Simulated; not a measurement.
# V_Br in Na3BrO (Pm-3m), charge 0

One charge state (0) of a vacancy in Na3BrO (Pm-3m), run in a cell of 60 host atoms with 1 Br taken out.

Main program and level: unnamed code; plane-wave PAW DFT, PBEsol; relaxation and single points of a defect supercell.

**1. Set-up**

The cell holds 59 atoms: 36 Na, 11 Br and 12 O. Its edges and angles: a = 10.156 Å, b = 12.847 Å, c = 9.084 Å, α = 90.0°, β = 90.0°, γ = 108.4°. It derives from Na3BrO (space group Pm-3m). Nearest the centre at fractional (0.667, 0.667, 0.500): Na51 at 3.21 Å, Na36 at 3.21 Å, Na52 at 3.21 Å, Na24 at 3.21 Å, Na47 at 3.21 Å, Na32 at 3.21 Å, Na33 at 3.21 Å, Na48 at 3.21 Å.

The host's dielectric constants go in as inputs: 3.26 for the electrons alone, 9.40 with the ions, from a response run on this crystal (DFPT, PBEsol) at that run's own cell.

The cell's shortest repeat is 9.1 Å.

The run is spin-polarised, with the moment locked to 1 μB.

**2. Geometry, PBEsol**

Each atom starts 0.05 Å or so off its site in a random direction: a symmetric start keeps its symmetry, and would miss off-centre moves and Jahn–Teller distortions. Forces are taken at one point at (¼, ¼, ¼). The electron count is odd, so at least one spin is unpaired; this run locks the moment at 1 μB.

Input file q0_M1.relax/input.yaml:

```yaml
crystal:
  lattice:
    - [9.08406599, 4.54203299, 0.0]
    - [-9.08406599, 9.08406599, 0.0]
    - [0.0, 0.0, 9.08406599]
  atoms:
    - { symbol: Na, position: [0.16666667, 0.16666667, 0.25] }
    - { symbol: Na, position: [0.5, 0.0, 0.25] }
    - { symbol: Na, position: [0.83333333, 0.33333333, 0.25] }
    - { symbol: Na, position: [0.16666667, 0.41666667, 0.25] }
    - { symbol: Na, position: [0.5, 0.25, 0.25] }
    - { symbol: Na, position: [0.83333333, 0.08333333, 0.25] }
    - { symbol: Na, position: [0.0, 0.25, 0.0] }
    - { symbol: Na, position: [0.33333333, 0.08333333, 0.0] }
    - { symbol: Na, position: [0.66666667, 0.41666667, 0.0] }
    - { symbol: Br, position: [0.0, 0.0, 0.0] }
    - { symbol: Br, position: [0.33333333, 0.33333333, 0.0] }
    - { symbol: Br, position: [0.66666667, 0.16666667, 0.0] }
    - { symbol: O, position: [0.0, 0.25, 0.25] }
    - { symbol: O, position: [0.33333333, 0.08333333, 0.25] }
    - { symbol: O, position: [0.66666667, 0.41666667, 0.25] }
    - { symbol: Na, position: [0.16666667, 0.16666667, 0.75] }
    - { symbol: Na, position: [0.5, 0.0, 0.75] }
    - { symbol: Na, position: [0.83333333, 0.33333333, 0.75] }
    - { symbol: Na, position: [0.16666667, 0.41666667, 0.75] }
    - { symbol: Na, position: [0.5, 0.25, 0.75] }
    - { symbol: Na, position: [0.83333333, 0.08333333, 0.75] }
    - { symbol: Na, position: [0.0, 0.25, 0.5] }
    - { symbol: Na, position: [0.33333333, 0.08333333, 0.5] }
    - { symbol: Na, position: [0.66666667, 0.41666667, 0.5] }
    - { symbol: Br, position: [0.0, 0.0, 0.5] }
    - { symbol: Br, position: [0.33333333, 0.33333333, 0.5] }
    - { symbol: Br, position: [0.66666667, 0.16666667, 0.5] }
    - { symbol: O, position: [0.0, 0.25, 0.75] }
    - { symbol: O, position: [0.33333333, 0.08333333, 0.75] }
    - { symbol: O, position: [0.66666667, 0.41666667, 0.75] }
    - { symbol: Na, position: [0.16666667, 0.66666667, 0.25] }
    - { symbol: Na, position: [0.5, 0.5, 0.25] }
    - { symbol: Na, position: [0.83333333, 0.83333333, 0.25] }
    - { symbol: Na, position: [0.16666667, 0.91666667, 0.25] }
    - { symbol: Na, position: [0.5, 0.75, 0.25] }
    - { symbol: Na, position: [0.83333333, 0.58333333, 0.25] }
    - { symbol: Na, position: [0.0, 0.75, 0.0] }
    - { symbol: Na, position: [0.33333333, 0.58333333, 0.0] }
    - { symbol: Na, position: [0.66666667, 0.91666667, 0.0] }
    - { symbol: Br, position: [0.0, 0.5, 0.0] }
    - { symbol: Br, position: [0.33333333, 0.83333333, 0.0] }
    - { symbol: Br, position: [0.66666667, 0.66666667, 0.0] }
    - { symbol: O, position: [0.0, 0.75, 0.25] }
    - { symbol: O, position: [0.33333333, 0.58333333, 0.25] }
    - { symbol: O, position: [0.66666667, 0.91666667, 0.25] }
    - { symbol: Na, position: [0.16666667, 0.66666667, 0.75] }
    - { symbol: Na, position: [0.5, 0.5, 0.75] }
    - { symbol: Na, position: [0.83333333, 0.83333333, 0.75] }
    - { symbol: Na, position: [0.16666667, 0.91666667, 0.75] }
    - { symbol: Na, position: [0.5, 0.75, 0.75] }
    - { symbol: Na, position: [0.83333333, 0.58333333, 0.75] }
    - { symbol: Na, position: [0.0, 0.75, 0.5] }
    - { symbol: Na, position: [0.33333333, 0.58333333, 0.5] }
    - { symbol: Na, position: [0.66666667, 0.91666667, 0.5] }
    - { symbol: Br, position: [0.0, 0.5, 0.5] }
    - { symbol: Br, position: [0.33333333, 0.83333333, 0.5] }
    - { symbol: O, position: [0.0, 0.75, 0.75] }
    - { symbol: O, position: [0.33333333, 0.58333333, 0.75] }
    - { symbol: O, position: [0.66666667, 0.91666667, 0.75] }
  host:
    repeats: [1, 2, 2]
    atoms:
      - { symbol: Na, position: [0.16666667, 0.33333333, 0.5] }
      - { symbol: Na, position: [0.5, 0.0, 0.5] }
      # ... 13 more atoms of the perfect host
basis:
  ecutwfc: 420
  xc_grid: 2
hamiltonian:
  xc: pbesol
kpoints:
  mp_grid: { grid: [1, 1, 1], shift: [0.25, 0.25, 0.25] }
magnetization:
  spin_polarized: true
  initial_magnetization: 1
  spin_locking: { lock_magnetization: hard }
scf:
  occupations: { method: fixed }
  max_iter: 80
output:
  forces: true
  charged_corrections:
    epsilon: 3.26
    static_epsilon: 9.4
    defect_position: [0.666667, 0.666667, 0.5]
relax:
  f_tol: 0.02
  max_steps: 80
  random_displacement: { amplitude: 0.05, seed: 3851 }
checkpoint:
  write: "../q0_M1.relax.run"
  compress: false
  write_wavefunctions: true
  write_every: 100000
```

Started as:

```
dft run input.yaml --threads 4 --pin off --max-ram 7536MiB --backend cpu --events-out ev --progress --plain --runs-dir out
```

Numbers of over 12 decimals in the logs are rounded to 6 here.

The program printed:

```text
[... repeated set-up lines and file paths are left out, and long positions are rounded to six places ...]
Engine: dft, aarch64-unknown-linux-gnu
Pseudopotentials: kind: paw
Pseudopotential: Na, paw, valence charge 9, recommended cutoff 420 eV (normal), Na.paw
Pseudopotential: Br, paw, valence charge 7, recommended cutoff 420 eV (normal), Br.paw
Pseudopotential: O, paw, valence charge 6, recommended cutoff 420 eV (normal), O.paw
Functional definition: PBEsol
  exchange = pbesol_x
  correlation = pbesol_c
Crystal: 59 atoms, lattice volume = 1124.429 Å³
Basis set: ecut = 420 eV, 22007 PW (Γ), exchange–correlation on 144×180×128 points (8 copies of the dense FFT grid, shifted against one another)
Bands: 296, of which v1, the nominal top of the filled ones, is band 237 counted from 1 (236 counted from 0)
Symmetry: 1 space group operations
k-points: 1
Non-local potential: Na, projectors of the file, l = 0: 3, l = 1: 2, l = 2: 1
Non-local potential: Br, projectors of the file, l = 0: 2, l = 1: 2, l = 2: 2
Non-local potential: O, projectors of the file, l = 0: 2, l = 1: 2, l = 2: 1
PAW form: soft (Blöchl's): semilocal exchange-correlation on the pseudo side does not see the compensation charge
PAW frozen core: Na, regenerated for the run's functional, and the local potential with it (the file was generated under x = pbe(κ = 0.804, μ = 0.219515), c = pbe(β = 0.066725))
PAW frozen core: Br, regenerated for the run's functional, and the local potential with it (the file was generated under x = pbe(κ = 0.804, μ = 0.219515), c = pbe(β = 0.066725))
PAW frozen core: O, regenerated for the run's functional, and the local potential with it (the file was generated under x = pbe(κ = 0.804, μ = 0.219515), c = pbe(β = 0.066725))
PAW one-centre angular grid: Na, 110 points (default); XC on 64 Gauss nodes
PAW one-centre angular grid: Br, 110 points (default); XC on 64 Gauss nodes
PAW one-centre angular grid: O, 110 points (default); XC on 64 Gauss nodes
Initial density: superposition of atomic densities (chi_scale 0.1, normalization cell, long waves kept (reshape's long-wave potential 0.30 eV rms))
Starting moments: Σ|m| = 1 μB on 59 of 59 sites
Initial wavefunctions: pseudopotential atomic-orbital guess
Functional: x = pbesol(κ = 0.804, μ = 0.123457), c = pbesol(β = 0.046)
SCF iter   1: F=—  HF=-90039.697874 eV  |F-HF|=—  |Δ(HF+E_count)|=         —  Δρ=3.73e-2 (↑3.52e-2 ↓3.73e-2)  dr2=6.73e1  dr2_m=3.54e-2  M=1.000 μB ∫|m|=1.031 μB  β_m=0.30  ethr=3.10e-3  ⟨swp⟩=5.0  Hψ=1998  notcnv=0  defer=112
preconditioner: auto → Resta (q_TF=auto, 2.362 Å⁻¹)  ε∞=3.6  [insulator: Δε(μ)=1.303 eV  Ē_g=8.796 eV  n_scr=252 (ndim 8)  ℏωp=14.1 eV  f_vac=0.006  ε∞_Penn≈3.6]
spin=Collinear: Resta preconditioning applied to the charge; magnetization (m = ρ↑ − ρ↓) channel mixes plain (no charge-response kernel on spin).
SCF iter   2: F=—  HF=-90023.068567 eV  |F-HF|=—  |Δ(HF+E_count)|=    1.66e1  Δρ=2.15e-2 (↑2.00e-2 ↓2.15e-2)  dr2=2.81e1  dr2_m=1.86e-2  M=1.000 μB ∫|m|=1.023 μB  β_m=0.52  ethr=3.10e-3  ⟨swp⟩=2.5  Hψ=1050  notcnv=0  defer=111
SCF iter   3: F=—  HF=-90012.208205 eV  |F-HF|=—  |Δ(HF+E_count)|=    1.09e1  Δρ=7.71e-3 (↑7.62e-3 ↓7.71e-3)  dr2=3.14e0  dr2_m=1.20e-3  M=1.000 μB ∫|m|=1.019 μB  β_m=0.59  ethr=3.10e-3  ⟨swp⟩=3.5  Hψ=898  notcnv=0  defer=114
SCF iter   4: F=—  HF=-90011.292374 eV  |F-HF|=—  |Δ(HF+E_count)|=   9.16e-1  Δρ=3.82e-3 (↑3.69e-3 ↓3.82e-3)  dr2=1.08e0  dr2_m=1.45e-4  M=1.000 μB ∫|m|=1.018 μB  β_m=0.62  ethr=6.65e-4  ⟨swp⟩=2.0  Hψ=822  notcnv=0  defer=114
SCF iter   5: F=—  HF=-90011.072041 eV  |F-HF|=—  |Δ(HF+E_count)|=   2.20e-1  Δρ=1.08e-3 (↑1.06e-3 ↓1.08e-3)  dr2=5.26e-2  dr2_m=5.92e-5  M=1.000 μB ∫|m|=1.018 μB  β_m=0.81  ethr=2.28e-4  ⟨swp⟩=2.5  Hψ=635  notcnv=0  defer=115
SCF iter   6: F=—  HF=-90011.092119 eV  |F-HF|=—  |Δ(HF+E_count)|=   2.01e-2  Δρ=7.68e-4 (↑7.55e-4 ↓7.68e-4)  dr2=2.38e-2  dr2_m=1.84e-6  M=1.000 μB ∫|m|=1.017 μB  β_m=0.67  ethr=1.11e-5  ⟨swp⟩=3.0  Hψ=824  notcnv=0  defer=115
SCF iter   7: F=—  HF=-90011.089611 eV  |F-HF|=—  |Δ(HF+E_count)|=   2.51e-3  Δρ=2.63e-4 (↑2.61e-4 ↓2.63e-4)  dr2=3.27e-3  dr2_m=4.65e-7  M=1.000 μB ∫|m|=1.017 μB  β_m=0.61  ethr=5.04e-6  ⟨swp⟩=2.0  Hψ=648  notcnv=0  defer=115
SCF iter   8: F=—  HF=-90011.090297 eV  |F-HF|=—  |Δ(HF+E_count)|=   6.86e-4  Δρ=5.96e-5 (↑5.96e-5 ↓5.95e-5)  dr2=1.71e-4  dr2_m=8.78e-8  M=1.000 μB ∫|m|=1.017 μB  β_m=0.73  ethr=6.92e-7  ⟨swp⟩=2.0  Hψ=646  notcnv=0  defer=115
SCF iter   9: F=—  HF=-90011.090526 eV  |F-HF|=—  |Δ(HF+E_count)|=   2.29e-4  Δρ=2.05e-5 (↑2.05e-5 ↓2.05e-5)  dr2=2.01e-5  dr2_m=8.13e-9  M=1.000 μB ∫|m|=1.017 μB  β_m=0.86  ethr=3.61e-8  ⟨swp⟩=2.0  Hψ=621  notcnv=0  defer=115
SCF iter  10: F=—  HF=-90011.090553 eV  |F-HF|=—  |Δ(HF+E_count)|=   2.74e-5  Δρ=2.69e-5 (↑2.66e-5 ↓2.69e-5)  dr2=2.97e-5  dr2_m=1.19e-9  M=1.000 μB ∫|m|=1.017 μB  β_m=0.63  ethr=2.11e-9  ⟨swp⟩=4.0  Hψ=1385  notcnv=0
SCF iter  11: F=-90011.090548 eV  HF=-90011.090548 eV  |F-HF|=3.91e-7  |Δ(HF+E_count)|=   5.19e-6  Δρ=3.09e-6 (↑3.04e-6 ↓3.09e-6)  dr2=3.49e-7  dr2_m=9.32e-10  M=1.000 μB ∫|m|=1.017 μB  ethr=2.11e-9  ⟨swp⟩=2.0  Hψ=1271  notcnv=0
SCF 1 converged in 11 iterations: F = -90011.090548 eV  dr2 = 3.49e-7
  greatest PAW one-centre occupation: 0.999 electrons in one spin orbital (limit 2), on the Na atom at site 32 (counted from 0), in its partial waves of l = 0
relax step   1: F+E_penalty+E_count = -90011.09054819 eV  Δ(F+E_penalty+E_count) = +0.000e0 eV  max|allowed force component| = 4.168e-1 eV/Å  Δτ_max = 0.0000 Å  (11 SCF iters, dr2 threshold 1.00e-5 eV, accepted)
[... the SCF cycles and remarks between the steps are left out from here to the last step ...]
relax step   2: F+E_penalty+E_count = -90011.25158325 eV  Δ(F+E_penalty+E_count) = -1.610e-1 eV  max|allowed force component| = 2.466e-1 eV/Å  Δτ_max = 0.0577 Å  (7 SCF iters, dr2 threshold 1.09e-5 eV, accepted)
relax step   3: F+E_penalty+E_count = -90011.32709606 eV  Δ(F+E_penalty+E_count) = -7.551e-2 eV  max|allowed force component| = 6.476e-3 eV/Å  Δτ_max = 0.0428 Å  (7 SCF iters, dr2 threshold 3.80e-6 eV, accepted)
iter 1 solved again at ethr=2.32e-10 eV; its pass at ethr=3.10e-3 eV (dr2=1.10e-6 eV) is discarded
SCF iter   1: F=—  HF=-90011.327096 eV  |F-HF|=—  |Δ(HF+E_count)|=         —  Δρ=5.30e-6 (↑5.22e-6 ↓5.30e-6)  dr2=1.10e-6  dr2_m=5.47e-9  M=1.000 μB ∫|m|=1.017 μB  β_m=0.30  ethr=2.32e-10  ⟨swp⟩=1.0  Hψ=1440  notcnv=0  defer=109
SCF iter   2: F=—  HF=-90011.327096 eV  |F-HF|=—  |Δ(HF+E_count)|=   2.75e-7  Δρ=3.23e-6 (↑3.11e-6 ↓3.23e-6)  dr2=4.32e-7  dr2_m=3.55e-9  M=1.000 μB ∫|m|=1.017 μB  β_m=0.45  ethr=2.32e-10  ⟨swp⟩=2.0  Hψ=634  notcnv=0  defer=109
SCF iter   3: F=—  HF=-90011.327096 eV  |F-HF|=—  |Δ(HF+E_count)|=   4.16e-7  Δρ=1.80e-6 (↑1.74e-6 ↓1.80e-6)  dr2=1.70e-7  dr2_m=1.29e-9  M=1.000 μB ∫|m|=1.017 μB  β_m=0.58  ethr=9.12e-11  ⟨swp⟩=2.0  Hψ=610  notcnv=0  defer=109
SCF iter   4: F=-90011.327097 eV  HF=-90011.327097 eV  |F-HF|=1.15e-9  |Δ(HF+E_count)|=   2.01e-7  Δρ=4.15e-7 (↑4.15e-7 ↓4.15e-7)  dr2=8.20e-9  dr2_m=1.04e-10  M=1.000 μB ∫|m|=1.017 μB  ethr=2.11e-11  ⟨swp⟩=3.5  Hψ=1475  notcnv=0
SCF 4 converged in 4 iterations: F = -90011.327097 eV  dr2 = 8.20e-9
relax step   4: F+E_penalty+E_count = -90011.32709654 eV  Δ(F+E_penalty+E_count) = -4.854e-7 eV  max|allowed force component| = 6.444e-3 eV/Å  Δτ_max = 0.0000 Å  (4 SCF iters, accepted)
NSCF: frozen V_eff on 1 k-points
the band table was solved once a step of the walk had ended and its energy, with any forces and stress, was formed, with the checks that follow a solve (2554 applications of the Hamiltonian). They found nothing against the state; [...]
SCF converged after 4 iterations
Magnetization: 1.0000 μB (237.0000 up, 236.0000 down)
Absolute magnetization: 1.0179 μB (∫|ρ↑−ρ↓|, with the PAW one-centre terms)
Spin contamination: 0.0026 ħ² per cell (⟨S²⟩ above its minimum at these occupations)
Per-site moments (μB) at R_I (Å): [(8.271976956563068e-5, 0.936505), (0.000355304, 0.935986), (0.000323308, 0.935413), [... 56 left out ...]
Free energy (F): -90011.327097 eV
Harris-Foulkes:  -90011.327097 eV  (|F-HF|=1.15e-9)
Internal energy: -90011.327097 eV  (E = F + TS)
E sigma→0 (E₀):  -90011.327097 eV
Fermi energy:    5.047357 (↑ 5.047357, ↓ 3.227432) eV
--- Per-component energies (eV) ---
  E_band       = -7671.657951
  E_kinetic    = 7928.821057
  E_local      = -54520.372863  (includes V_loc(G=0)·N_el)
  E_nonlocal   = 5535.225817
  E_hartree    = 19706.733697
  E_xc         = -5157.677523
  E_vxc        = -4083.876994  (∫ρ·V_xc dr)
  E_paw        = -35174.321434  (= ΣΔE_a)
  E_vpaw       = -1944.951128  (= ΣTr[D̂ρ^β])
  E_aug_tail   = 0.028475  (compensation charges beyond the density's cutoff)
  E_ewald      = -28333.171727
  E_core_change = 3.407404  (= ΣΔE_core)
  E_smearing   = -0.000000  (= −TS)
  E_closure    = -0.000000  (closes the sum)
  Σ components = -90011.327097   (vs F -90011.327097, Δ=0.00e0)
--- Forces (eV/Å), atoms counted from 1 ---
  atom   1  Na     0.00226229    -0.00121867     0.00027628
  atom   2  Na    -0.00191022     0.00391748    -0.00137357
  [... 21 atoms left out ...]
  atom  24  Na    -0.00134710    -0.00243526    -0.00042774
  [... 7 atoms left out ...]
  atom  32  Na    -0.00222796     0.00090498    -0.00031142
  atom  33  Na     0.00020127    -0.00186748     0.00140185
  [... 1 atom left out ...]
  atom  35  Na    -0.00418755    -0.00207079    -0.00047615
  atom  36  Na    -0.00000856    -0.00118543     0.00385924
  [... 10 atoms left out ...]
  atom  47  Na     0.00333997    -0.00112946     0.00150845
  atom  48  Na    -0.00009230     0.00087658    -0.00154449
  [... 2 atoms left out ...]
  atom  51  Na     0.00180995     0.00256447    -0.00082403
  atom  52  Na    -0.00127797     0.00373945     0.00056421
  [... 1 atom left out ...]
  atom  54  Na    -0.00279887     0.00261515    -0.00009811
  [... 5 atoms left out ...]
  max |Σ_I F_I| component: 3.81e-5 eV/Å
--- Band table (eV) ---
  k-point 0 ↑: bands = ["-46.6357", "-46.6348", "-46.6314", "-46.6289", [... 288 left out ...] "10.9003", "10.9781", "11.0154", "11.0505"]
  k-point 0 ↓: bands = ["-46.6351", "-46.6342", "-46.6307", "-46.6282", [... 288 left out ...] "10.9356", "10.9983", "11.0273", "11.0611"]
--- Relaxed structure (4 steps of the walk, 4 accepted, 0 SCFs on fresh bases) ---
  F+E_penalty+E_count = -90011.32709654 eV   max|allowed force component| = 6.444e-3 eV/Å
  atoms:
    - { symbol: Na, position: [0.167316, 0.167068, 0.249916] }
    - { symbol: Na, position: [0.499635, -0.000447, 0.250691] }
    [... 21 atoms left out ...]
    - { symbol: Na, position: [0.667752, 0.415654, 0.499824] }
    [... 7 atoms left out ...]
    - { symbol: Na, position: [0.499818, 0.499130, 0.249212] }
    - { symbol: Na, position: [0.834615, 0.834335, 0.248454] }
    [... 1 atom left out ...]
    - { symbol: Na, position: [0.500693, 0.750013, 0.249125] }
    - { symbol: Na, position: [0.834319, 0.583290, 0.248378] }
    [... 10 atoms left out ...]
    - { symbol: Na, position: [0.500115, 0.499778, 0.750636] }
    - { symbol: Na, position: [0.834305, 0.834107, 0.751437] }
    [... 2 atoms left out ...]
    - { symbol: Na, position: [0.834223, 0.583352, 0.751142] }
    - { symbol: Na, position: [0.001523, 0.750157, 0.499990] }
    [... 1 atom left out ...]
    - { symbol: Na, position: [0.667320, 0.917612, 0.500060] }
    [... 5 atoms left out ...]
```

Wall time 2 min (4 threads of Arm Neoverse V1, shared host); peak memory 3.5 GiB.

Relaxation path:

```csv
step,energy less that of the first step (eV),largest force component (eV/Å)
1,0.0000,0.4168
2,-0.1610,0.2466
3,-0.2365,0.0065
4,-0.2365,0.0064
```

The atoms that moved most (Å, from the sites as typed, ahead of the random displacement, the mean shift of all atoms taken out):

```csv
atom,dx,dy,dz,length
Br56,-0.023,0.000,-0.001,0.023
Br55,0.022,-0.002,-0.002,0.022
Br26,0.004,-0.019,0.001,0.019
Br25,-0.004,0.019,-0.003,0.019
Na24,0.016,-0.008,-0.001,0.018
Na33,-0.001,0.011,-0.014,0.018
Na36,0.006,0.000,-0.014,0.016
Na48,-0.001,0.008,0.013,0.016
```

The largest force component ends at 0.0064 eV/Å, within the tolerance of 0.02 eV/Å. The energy fell by 0.24 eV, counted from the randomly displaced start.

Neighbours of the ideal centre at the end:

```csv
atom,distance (Å)
Na35,3.213
Na47,3.217
Na53,3.219
Na54,3.222
Na32,3.223
Na50,3.224
Na51,3.225
Na52,3.226
Na24,3.228
Na36,3.229
Na48,3.229
Na33,3.232
```

(Continued in part 2 of 2.)

[Logs are printed without paths, hosts, clocks, repeated set-up lines and the standing remarks that a program may print on its own settings, such as how far it seeks lower states.]

[Hosts, paths, dates, database ids (printed as entryN), source tags and the programs' standing remarks are cut or masked in the printed files.]

[A defect's name tells the site on which it was built; relaxed atoms can leave that site.]

[For some hosts the program warned that the k-mesh of the response run may be too coarse for force constants and the static dielectric constant; such warnings are not shown here.]
